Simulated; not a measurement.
# Calculated records

**Relaxing bare CsH nanowire along [001] (32 atoms)**

The cell holds 32 atoms: 16 Cs and 16 H. Its edges and angles: a = 12.188 Å, b = 12.188 Å, c = 25.504 Å, α = 90.0°, β = 90.0°, γ = 90.0°. It derives from CsH (rock-salt). square section of size parameter 3.53 A cut from rock-salt CsH (a = 6.376 A) along [001], 4 periods, 9 A of vacuum, displaced by a Gaussian of 0.02 A; then relaxed. Vacuum lies along a and b. The structure's axis is c.

```
method                                           : Kohn-Sham DFT, PBE, PAW (set soft_2), plane waves
program                                          : unnamed code
settings of one run                              : cutoff 420 eV, 1×1×1 k-mesh, Fermi-Dirac occupations, smearing width 0.05 eV, threads 4, repeats 1×1×1
cost                                             : 4 runs, 57 s in all on 4 threads of Arm Neoverse V2, shared host (the runs of this entry)
notes                                            : The database entry behind the starting cell differs from later determinations by our own check (0.1 to 0.3 % short, probably kX units). One k-point samples the zone, so gaps and level spacings can miss the band edges. The program’s warnings: xc potential rough in thin density. Between filled and empty levels lie 2.44 eV (at Γ alone); a semilocal functional tends to put such gaps too low. The levels lack spin–orbit coupling, which is large for the heavy elements here.
energy change in the relaxation                  : -14.81 meV/atom
r.m.s. displacement                              : 0.177 Å
largest displacement                             : 0.274 Å
free energy per atom                             : -2843.3508 eV/atom
r.m.s. force component                           : 0.00789 eV/Å
spacing of highest filled and lowest empty level : 2.44 eV
wall time of the 4 DFT runs                      : 57 s
```

Relaxation lowers the energy by 14.8 meV/atom and moves atoms by 0.18 Å r.m.s.; the r.m.s. force component goes from 0.089 to 0.0079 eV/Å, and the gap from 2.58 to 2.44 eV. By the final cutoffs no bond was broken or made. From the first step to the last the energy fell by 0.474 eV, and the largest move was 0.27 Å (H32, with 1 other atom within 2 % of it).

[Logs are printed without paths, hosts, clocks, repeated set-up lines and the standing remarks that a program may print on its own settings, such as how far it seeks lower states.]

[Hosts, paths, dates, database ids (printed as entryN), source tags and the programs' standing remarks are cut or masked in the printed files.]
